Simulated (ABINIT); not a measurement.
Planning a run of ABINIT 10.8.3 on SbSI (Pna2_1). The input:

```
acell 3*1.0 Angstrom
rprim 
  9.150549000000 0.000000000000 0.000000000000
  0.000000000000 10.702902000000 0.000000000000
  0.000000000000 0.000000000000 4.143220000000
ntypat 3
znucl 51 16 53
natom 12
typat 1 1 1 1 2 2 2 2 3 3 3 3
xred 
  0.604376000000 0.377816000000 0.281016000000
  0.395624000000 0.622184000000 0.781016000000
  0.895624000000 0.877816000000 0.781016000000
  0.104376000000 0.122184000000 0.281016000000
  0.350023000000 0.459803000000 0.267326000000
  0.649977000000 0.540197000000 0.767326000000
  0.149977000000 0.959803000000 0.767326000000
  0.850023000000 0.040197000000 0.267326000000
  0.009848000000 0.682230000000 0.260958000000
  0.990152000000 0.317770000000 0.760958000000
  0.490152000000 0.182230000000 0.760958000000
  0.509848000000 0.817770000000 0.260958000000
pp_dirpath "pseudos"
pseudos "Sb.upf, S.upf, I.upf"
ecut 40
ngkpt 2 1 4
nshiftk 1
shiftk 0 0 0
kptopt 1
chksymbreak 0
istwfk *1
occopt 1
irdwfk 1
optdriver 3
nband 183
ecuteps 3.6
inclvkb 2
awtr 1
symchi 1
indata_prefix "in"
outdata_prefix "out"
tmpdata_prefix "tmp"
gwmem 10
```

```sh
OMP_NUM_THREADS=1 mpirun -n 8 abinit run.abi > log
```

Q: Estimate wall time and host memory on 8 MPI ranks of Arm Neoverse N1, shared host.

It took 19 min; on shared hardware allow 9.5 min to 38 min. Peak host memory was 7.0 GiB.

[Paths, hosts, dates, memory and timing lines, banners, echoed tables and standing remarks are left out of the program output.]

[Logs are printed without paths, hosts, clocks, repeated set-up lines and the standing remarks that a program may print on its own settings, such as how far it seeks lower states.]

[Runs of the session that timed out or met a known fault of the program may be left out.]

[Hosts, paths, dates, database ids (printed as entryN), source tags and the programs' standing remarks are cut or masked in the printed files.]

[G0W0 gaps are taken among the corrected bands and points alone; a level outside them can change the order at an edge.]

[Where the unnamed code stands beside ABINIT at settings called matched, ABINIT's density can come from a denser mesh and the files from another edition; pairs whose starting gaps differed by over 0.03 eV were left out, so agreement reads better than it is.]
